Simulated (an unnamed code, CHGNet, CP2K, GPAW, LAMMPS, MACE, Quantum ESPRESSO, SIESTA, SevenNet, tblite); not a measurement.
## Running free surface of ionic liquid triethylsulfonium Cl- with Li salt at 450 K (71 atoms) with SIESTA

Aim: run free surface of ionic liquid triethylsulfonium Cl- with Li salt at 450 K (71 atoms) in SIESTA and see how near its forces come to a plane-wave reference.

Method: the method is named at each step, in SIESTA 5.4.2.

## 1. The structure

The cell holds 71 atoms: 18 C, 3 S, 45 H, 4 Cl and 1 Li. Its edges and angles: a = 8.913 Å, b = 8.913 Å, c = 21.571 Å, α = 90.0°, β = 90.0°, γ = 90.0°. 3 triethylsulfonium, 4 Cl-, 1 Li+ placed at random, at 1.11 g/cm³, as a film with 12 Å of vacuum; overlaps pushed apart, then 10 ps at 490 K with Joung-Cheatham ions (J. Phys. Chem. B 112, 9020 (2008)); MMFF94 bonds, angles, torsions, charges and radii (Halgren, J. Comput. Chem. 17, 490 (1996)) in harmonic and 12-6 forms; charges of ions scaled by 0.8. Snapshot after 30 ps at 450 K and fixed volume. Vacuum lies along c.

The yardstick, on the same geometry:

* method: Kohn-Sham DFT, PBE, SSSP efficiency 1.3.0 pseudopotentials, plane waves (Quantum ESPRESSO 7.5); sssp-pbe-1.3.0-efficiency, cutoffs 45/360 Ry, Γ point
* r.m.s. force component: 1.027 eV/Å
* longest force: 4.29 eV/Å
* gap (highest filled to lowest empty level): 0.8247 eV
* time: 3.8 min on 2 MPI ranks of Arm Neoverse V2, shared host
* CPU time: 7.7 min

## 2. PBE, DZP, shift 0.01 Ry, mesh 300 Ry

Method: Kohn-Sham DFT, PBE, PseudoDojo 0.4.1 norm-conserving pseudopotentials (converted to PSML), numerical atomic orbitals (DZP), diagonalisation.

The .psml files are PseudoDojo norm-conserving potentials that we converted to this format, checked against plane waves on the same files for H, C, O, Si, Ge and Ca alone.

Input file input.fdf:

```
SystemLabel cell
NumberOfAtoms 71
NumberOfSpecies 5
%block ChemicalSpeciesLabel
  1 6 C
  2 16 S
  3 1 H
  4 17 Cl
  5 3 Li
%endblock ChemicalSpeciesLabel
LatticeConstant 1.0 Ang
%block LatticeVectors
  8.91343 0.00000 0.00000
  0.00000 8.91343 0.00000
  0.00000 0.00000 21.57117
%endblock LatticeVectors
PAO.BasisSize DZP
PAO.EnergyShift 0.01 Ry
PAO.Polarization.NonPerturbative T
XC.Functional GGA
XC.Authors PBE
MeshCutoff 300 Ry
%block kgrid_Monkhorst_Pack
  1 0 0 0.0
  0 1 0 0.0
  0 0 1 0.0
%endblock kgrid_Monkhorst_Pack
SolutionMethod diagon
OccupationFunction FD
ElectronicTemperature 580 K
SCF.Mixer.Method Pulay
SCF.Mixer.Weight 0.15
SCF.Mixer.History 8
SCF.Mix Hamiltonian
MaxSCFIterations 300
SCF.DM.Tolerance 1e-04
SCF.H.Tolerance 1.0e-3 eV
WriteForces T
Write.HirshfeldPop T
Write.VoronoiPop T
Write.DM F
Write.H F
XML.Write F
AtomicCoordinatesFormat Fractional
%block AtomicCoordinatesAndAtomicSpecies
  0.98103 0.76310 0.08700 1
  0.06045 0.83475 0.14274 1
  0.18694 0.69586 0.17676 2
  0.33975 0.68320 0.12226 1
  0.42634 0.81942 0.10026 1
  0.28047 0.81880 0.22884 1
  0.25358 0.78075 0.29425 1
  0.04207 0.73083 0.04488 3
  0.90461 0.83829 0.06565 3
  0.91014 0.68042 0.10572 3
  0.13393 0.92740 0.12664 3
  0.98398 0.89064 0.17129 3
  0.41316 0.60035 0.13796 3
  0.29272 0.63677 0.07945 3
  0.42780 0.83524 0.05084 3
  0.38668 0.93125 0.12018 3
  0.54567 0.79386 0.11099 3
  0.24940 0.93466 0.22090 3
  0.39271 0.81134 0.22327 3
  0.30101 0.86659 0.32392 3
  0.13489 0.75770 0.30344 3
  0.31180 0.68784 0.30680 3
  0.11002 0.29076 0.21974 1
  0.96237 0.28967 0.24949 1
  0.95222 0.19841 0.32382 2
  0.76718 0.25132 0.34454 1
  0.66434 0.14365 0.30646 1
  0.05383 0.34898 0.36089 1
  0.04737 0.30706 0.42829 1
  0.15684 0.17087 0.21665 3
  0.19961 0.33613 0.25056 3
  0.11454 0.33829 0.17190 3
  0.87370 0.23943 0.21942 3
  0.94973 0.40764 0.25386 3
  0.75344 0.22467 0.39266 3
  0.73858 0.36880 0.33930 3
  0.64570 0.19724 0.26244 3
  0.70256 0.03621 0.29822 3
  0.55292 0.14063 0.32379 3
  0.00472 0.45436 0.34597 3
  0.17111 0.34359 0.35006 3
  0.93632 0.26821 0.44066 3
  0.13432 0.22645 0.43586 3
  0.08905 0.38234 0.46362 3
  0.75859 0.64335 0.91881 1
  0.82842 0.49444 0.93352 1
  0.98379 0.46782 0.87302 2
  0.04415 0.27921 0.89838 1
  0.94856 0.16351 0.85840 1
  0.12076 0.55977 0.91803 1
  0.26544 0.56612 0.88634 1
  0.70286 0.68596 0.96169 3
  0.66331 0.62323 0.88514 3
  0.84060 0.71842 0.89448 3
  0.88547 0.51322 0.97600 3
  0.73984 0.40107 0.93650 3
[... 11 atom lines left out ...]
  0.76605 0.73307 0.40266 4
  0.67238 0.45473 0.12870 4
  0.28517 0.26609 0.04217 4
  0.56341 0.24400 0.07364 5
%endblock AtomicCoordinatesAndAtomicSpecies
```

Started as:

```bash
$ OMP_NUM_THREADS=1 siesta < input.fdf > output.txt
```

What it wrote:

```text
Version         : 5.4.2
reinit: System Name:
reinit: System Label: cell
initatom: Reading input for the pseudopotentials and atomic orbitals ----------
Species number:   1 Atomic number:    6 Label: C
Species number:   2 Atomic number:   16 Label: S
Species number:   3 Atomic number:    1 Label: H
Species number:   4 Atomic number:   17 Label: Cl
Species number:   5 Atomic number:    3 Label: Li
Ground state valence configuration (from tables):   2s02  2p02  3d00  4f00
Ground state valence configuration (from tables):   3s02  3p04  3d00  4f00
Ground state valence configuration (from tables):   1s01  2p00  3d00  4f00
Ground state valence configuration (from tables):   3s02  3p05  3d00  4f00
Ground state valence configuration (from tables):   2s01  2p00  3d00  4f00
---- Processing specs for species: C
GGA--PBE XC_GGA_X_PBE--XC_GGA_C_PBE pb
---- Processing specs for species: S
GGA--PBE XC_GGA_X_PBE--XC_GGA_C_PBE pb
---- Processing specs for species: H
GGA--PBE XC_GGA_X_PBE--XC_GGA_C_PBE pb
---- Processing specs for species: Cl
GGA--PBE XC_GGA_X_PBE--XC_GGA_C_PBE pb
---- Processing specs for species: Li
GGA--PBE XC_GGA_X_PBE--XC_GGA_C_PBE pb
Semicore shell(s) with  2 electrons included in the valence for Li
Semicore shell(s): 1s
C pseudopotential only contains V_ls up to l=1 -- lmxkb reset.
S pseudopotential only contains V_ls up to l=2 -- lmxkb reset.
H pseudopotential only contains V_ls up to l=1 -- lmxkb reset.
Cl pseudopotential only contains V_ls up to l=2 -- lmxkb reset.
Li pseudopotential only contains V_ls up to l=1 -- lmxkb reset.
Using PAO.SplitTailNorm
%block ChemicalSpeciesLabel
    1    6 C                       # Species index, atomic number, species label
    2   16 S                       # Species index, atomic number, species label
    3    1 H                       # Species index, atomic number, species label
    4   17 Cl                      # Species index, atomic number, species label
[... lines left out ...]
Total number of electrons:   166.000000
[... lines left out ...]
outcell: Cell angles (23,13,12) (deg):     90.0000     90.0000     90.0000
outcell: Cell volume (Ang**3)        :   1713.8129
Gamma-point calculation with interaction between periodic images
Gamma-point calculation with interaction between periodic images
Some features might not work optimally:
Some features might not work optimally:
e.g. DM initialization from atomic data
e.g. DM initialization from atomic data
new_DM -- step:     1
Initializing Density Matrix...
Attempting to read DM from file... Failed...
DM filled with atomic data:
InitMesh: MESH = 96 x 96 x 240 = 2211840
InitMesh: Mesh cutoff (required, used) =   300.000   320.594 Ry
stepf: Fermi-Dirac step function
        iscf     Eharris(eV)        E_KS(eV)     FreeEng(eV)     dDmax    Ef(eV) dHmax(eV)
   scf:    1    -6529.522922    -6517.567856    -6517.567856  1.951344 -5.003294  9.069005
   scf:    2    -6540.818730    -6530.034724    -6530.034724  0.163808 -4.610156  6.670374
   scf:    3    -6541.902354    -6538.770006    -6538.770904  0.354263 -3.333923  2.111886
[...]
scf:   22    -6539.129108    -6539.129073    -6539.165839  0.000059 -2.810142  0.001824
   scf:   23    -6539.129164    -6539.129119    -6539.165839  0.000081 -2.810162  0.000239
SCF Convergence by DM+H criterion
max |DM_out - DM_in|         :     0.0000806373
max |H_out - H_in|      (eV) :     0.0002392513
SCF cycle converged after 23 iterations
Using DM_out to compute the final energy and forces
siesta: E_KS(eV) =            -6539.1291
siesta: E_KS - E_eggbox =     -6539.1291
siesta: Atomic forces (eV/Ang):
     1    0.865064    0.827112    0.389343
     2    1.945252   -0.541493   -3.813218
     3   -0.249001    0.263782   -0.045847
[...]
70    0.142276    0.325376    0.181976
    71   -0.191356    0.068161   -0.466547
----------------------------------------
   Tot   -0.002937   -0.001228   -0.001429
----------------------------------------
   Max    4.319964
   Res    1.180555    sqrt( Sum f_i^2 / 3N )
----------------------------------------
   Max    4.319964    constrained
Stress tensor Voigt[x,y,z,yz,xz,xy] (kbar):      -21.71      -12.22      -15.73       -0.84        5.18        6.37
(Free)E + p*V (eV/cell)    -6521.4575
Target enthalpy (eV/cell)    -6539.1658
siesta: Program's energy decomposition (eV):
siesta: Ebs     =     -2092.024949
siesta: Eions   =     11423.273341
siesta: Ena     =      3504.240329
siesta: Ekin    =      3795.303087
siesta: Enl     =        17.788160
siesta: DEna    =      -172.975361
siesta: DUscf   =        22.230866
siesta: Ex      =     -2097.096772
siesta: Ec      =      -185.346087
siesta: Exc     =     -2282.442859
siesta: Eharris =     -6539.129164
siesta: Etot    =     -6539.129119
siesta: FreeEng =     -6539.165839
siesta: Final energy (eV):
siesta:  Band Struct. =   -2092.024949
siesta:       Kinetic =    3795.303087
siesta:       Hartree =   12256.478655
siesta:         Exch. =   -2097.096772
siesta:         Corr. =    -185.346087
siesta:   Exch.-corr. =   -2282.442859
siesta:  Ion-electron =  -27950.592050
siesta:       Ion-ion =    7642.124048
siesta:         Total =   -6539.129119
siesta:         Fermi =      -2.810162
siesta: Stress tensor (static) (eV/Ang**3):
siesta:    -0.013549    0.003975    0.003236
siesta:     0.003975   -0.007628   -0.000526
siesta:     0.003236   -0.000526   -0.009821
siesta: Cell volume =       1713.812941 Ang**3
siesta: Pressure (static):
siesta:                Solid            Molecule  Units
siesta:           0.00011254          0.00005564  Ry/Bohr**3
siesta:           0.01033271          0.00510846  eV/Ang**3
siesta:          16.55482943          8.18465078  kBar
    Orbital volume contribution        =          22.129008 eV
    (Free)E + p_basis*V_orbitals       =       -6517.036832 eV
    (Free)Eharris+ p_basis*V_orbitals  =       -6517.036877 eV
Hirshfeld Atomic Populations:
Atom #   charge [q] valence [e]  Species
     1    -0.082656    4.082656  C
     2    -0.004778    4.004778  C
     3     0.403311    5.596689  S
     4    -0.020529    4.020529  C
[...]
8     0.032869    0.967131  H
     9     0.028070    0.971930  H
    10     0.011701    0.988299  H
[...]
25     0.411748    5.588252  S
[...]
47     0.363024    5.636976  S
[...]
67    -0.466113    7.466113  Cl
    68    -0.762787    7.762787  Cl
    69    -0.439053    7.439053  Cl
[...]
71     0.019662    2.980338  Li
--------------------
 Total     0.000005
Voronoi Atomic Populations:
Atom #   charge [q] valence [e]  Species
[...]
3     0.342750    5.657250  S
[...]
25     0.349044    5.650956  S
[...]
47     0.308836    5.691164  S
[...]
50    -0.017219    4.017219  C
    51    -0.026277    4.026277  C
[...]
65     0.013425    0.986575  H
    66     0.020983    0.979017  H
[...]
69    -0.418822    7.418822  Cl
    70    -0.462246    7.462246  Cl
    71    -0.036807    3.036807  Li
--------------------
 Total     0.000005
```

Banners, paths, timers and routine set-up lines are dropped from the logs unmarked, and long logs keep their key lines alone; longer cuts are marked.

Compared with the plane-wave run:

* r.m.s. force component: 1.181 eV/Å
* r.m.s. difference of force components: 323 meV/Å
* longest difference of force vectors: 1009 meV/Å
* force difference over r.m.s. force: 31.46 %
* slope of forces against the reference's: 1.112
* correlation of force components: 0.9667

This run lies far from the reference in forces at the same functional.

Length of the force difference by element (eV/Å):

```tsv
element	atoms	mean	most
C	18	0.34	0.57
Cl	4	0.19	0.45
H	45	0.61	0.94
Li	1	0.16	0.16
S	3	0.83	1.0
```

The surroundings of H19, which bears the longest force, nearest first, numbered as they follow in the input and with coordinates relative to it.

```tsv
atom	x	y	z	distance (Å)	bonds	Hirshfeld charge (e)	Fx	Fy	Fz (eV/Å)
H19	0.00	0.00	0.00	0.00	1	0.05	4.32	-0.30	-1.19
C6	-1.00	0.07	0.12	1.01	4	-0.03	-2.57	0.66	1.21
H18	-1.28	1.10	-0.05	1.69	1	0.04	-0.41	0.84	-0.60
C7	-1.24	-0.27	1.53	1.99	4	-0.08	-2.30	1.73	0.34
H22	-0.72	-1.10	1.80	2.23	1	0.04	2.14	-3.67	1.04
S3	-1.83	-1.03	-1.00	2.33	3	0.40	-0.25	0.26	-0.05
H20	-0.82	0.49	2.17	2.37	1	0.05	-0.04	0.93	0.70
H16	-0.05	1.07	-2.22	2.47	1	0.03	0.58	-0.61	-0.26
C4	-0.47	-1.14	-2.18	2.50	4	-0.02	-1.71	1.25	-2.63
```

Forces lie 31 % from the reference's.

## 3. PBE, SZ, shift 0.01 Ry, mesh 300 Ry

Method: Kohn-Sham DFT, PBE, PseudoDojo 0.4.1 norm-conserving pseudopotentials (converted to PSML), numerical atomic orbitals (SZ), diagonalisation.

Edit input.fdf of step 2 so:

```diff
@@ -16,3 +16,3 @@
 %endblock LatticeVectors
-PAO.BasisSize DZP
+PAO.BasisSize SZ
 PAO.EnergyShift 0.01 Ry
```

What it wrote:

```text
Version         : 5.4.2
reinit: System Name:
reinit: System Label: cell
initatom: Reading input for the pseudopotentials and atomic orbitals ----------
Species number:   1 Atomic number:    6 Label: C
Species number:   2 Atomic number:   16 Label: S
Species number:   3 Atomic number:    1 Label: H
Species number:   4 Atomic number:   17 Label: Cl
Species number:   5 Atomic number:    3 Label: Li
Ground state valence configuration (from tables):   2s02  2p02  3d00  4f00
Ground state valence configuration (from tables):   3s02  3p04  3d00  4f00
[... lines left out ...]
SCF Convergence by DM+H criterion
[... lines left out ...]
SCF cycle converged after 64 iterations
[... lines left out ...]
   Max    8.067209
[... lines left out ...]
   Max    8.067209    constrained
Stress tensor Voigt[x,y,z,yz,xz,xy] (kbar):      -92.53      -84.49      -83.22        2.38        7.76        9.73
[... lines left out ...]
siesta: FreeEng =     -6472.910141
[... lines left out ...]
siesta:         Fermi =      -2.246130
[... lines left out ...]
siesta:          86.74710536         49.05786050  kBar
[... lines left out ...]
    (Free)E + p_basis*V_orbitals       =       -6462.637019 eV
    (Free)Eharris+ p_basis*V_orbitals  =       -6462.637017 eV
Hirshfeld Atomic Populations:
Atom #   charge [q] valence [e]  Species
     1    -0.080707    4.080707  C
     2    -0.014336    4.014336  C
     3     0.369206    5.630794  S
     4    -0.025777    4.025777  C
[...]
8     0.031298    0.968702  H
     9     0.041508    0.958492  H
    10     0.028804    0.971196  H
[...]
25     0.344029    5.655971  S
[...]
47     0.318283    5.681717  S
[...]
67    -0.479035    7.479035  Cl
    68    -0.539924    7.539924  Cl
    69    -0.515996    7.515996  Cl
[...]
71     0.221471    2.778529  Li
--------------------
 Total     0.000000
Voronoi Atomic Populations:
Atom #   charge [q] valence [e]  Species
[...]
3     0.381950    5.618050  S
[...]
25     0.348984    5.651016  S
[...]
47     0.330304    5.669696  S
[...]
50     0.008322    3.991678  C
    51     0.007730    3.992270  C
[...]
65    -0.000142    1.000142  H
    66     0.000275    0.999725  H
[...]
69    -0.523968    7.523968  Cl
    70    -0.513678    7.513678  Cl
    71     0.170372    2.829628  Li
--------------------
 Total    -0.000000
```

Against the reference:

- r.m.s. force component: 2.405 eV/Å
- r.m.s. difference of force components: 1993 meV/Å
- longest difference of force vectors: 8347 meV/Å
- force difference over r.m.s. force: 194.1 %
- slope of forces against the reference's: 1.361
- correlation of force components: 0.581

This is a coarse setting, run to see what it loses.

Against the first run (31 %), the force difference from the reference is 194 % (64 SCF steps against 23), with 147 basis functions against 556: the smaller basis costs accuracy.

## 4. PBE, TZP, shift 0.01 Ry, mesh 300 Ry

Method: Kohn-Sham DFT, PBE, PseudoDojo 0.4.1 norm-conserving pseudopotentials (converted to PSML), numerical atomic orbitals (TZP), diagonalisation.

Edit input.fdf of step 3 so:

```diff
@@ -16,3 +16,3 @@
 %endblock LatticeVectors
-PAO.BasisSize SZ
+PAO.BasisSize TZP
 PAO.EnergyShift 0.01 Ry
```

What it wrote:

```text
Version         : 5.4.2
reinit: System Name:
reinit: System Label: cell
initatom: Reading input for the pseudopotentials and atomic orbitals ----------
Species number:   1 Atomic number:    6 Label: C
Species number:   2 Atomic number:   16 Label: S
Species number:   3 Atomic number:    1 Label: H
Species number:   4 Atomic number:   17 Label: Cl
[... lines left out ...]
SCF Convergence by DM+H criterion
[... lines left out ...]
SCF cycle converged after 26 iterations
[... lines left out ...]
   Max    4.326335
[... lines left out ...]
   Max    4.326335    constrained
Stress tensor Voigt[x,y,z,yz,xz,xy] (kbar):      -21.47      -12.23      -15.63       -0.93        5.12        6.29
[... lines left out ...]
siesta: FreeEng =     -6540.150183
[... lines left out ...]
siesta:         Fermi =      -2.849708
[... lines left out ...]
siesta:          16.44423790          7.79428474  kBar
[... lines left out ...]
    10     0.012596    0.987404  H
[...]
25     0.410695    5.589305  S
[...]
47     0.363655    5.636345  S
[...]
67    -0.466340    7.466340  Cl
    68    -0.768201    7.768201  Cl
    69    -0.439691    7.439691  Cl
[...]
71     0.020649    2.979351  Li
--------------------
 Total     0.000005
Voronoi Atomic Populations:
Atom #   charge [q] valence [e]  Species
[...]
3     0.341677    5.658323  S
[...]
25     0.349097    5.650903  S
[...]
47     0.310106    5.689894  S
[...]
50    -0.018504    4.018504  C
    51    -0.026033    4.026033  C
[...]
65     0.013251    0.986749  H
    66     0.021625    0.978375  H
[...]
69    -0.420716    7.420716  Cl
    70    -0.464315    7.464315  Cl
    71    -0.033616    3.033616  Li
--------------------
 Total     0.000005
```

Numbers from this run, and their distance from the reference:

| Quantity | Value |
| --- | --- |
| r.m.s. force component | 1.18 eV/Å |
| r.m.s. difference of force components | 332.3 meV/Å |
| longest difference of force vectors | 957.2 meV/Å |
| force difference over r.m.s. force | 32.37 % |
| slope of forces against the reference's | 1.108 |
| correlation of force components | 0.9641 |

This run lies far from the reference in forces at the same functional.

Against the first run (31 %), the force difference from the reference is 32 %, with 702 basis functions against 556: size alone doesn't set the difference here.

(Part 1 of 2 ends here.)

[Also dropped from logs without a mark: logging warnings of Python, and SIESTA's first energy breakdown and zero terms.]

[Logs are printed without paths, hosts, clocks, repeated set-up lines and the standing remarks that a program may print on its own settings, such as how far it seeks lower states.]

[Hosts, paths, dates, database ids (printed as entryN), source tags and the programs' standing remarks are cut or masked in the printed files.]

[The MMFF94 radii named for the starting cell were scaled by 0.96; in molecules described by MMFF94, hydrogen bound to N, O or S took a small fixed 12-6 site in their place.]
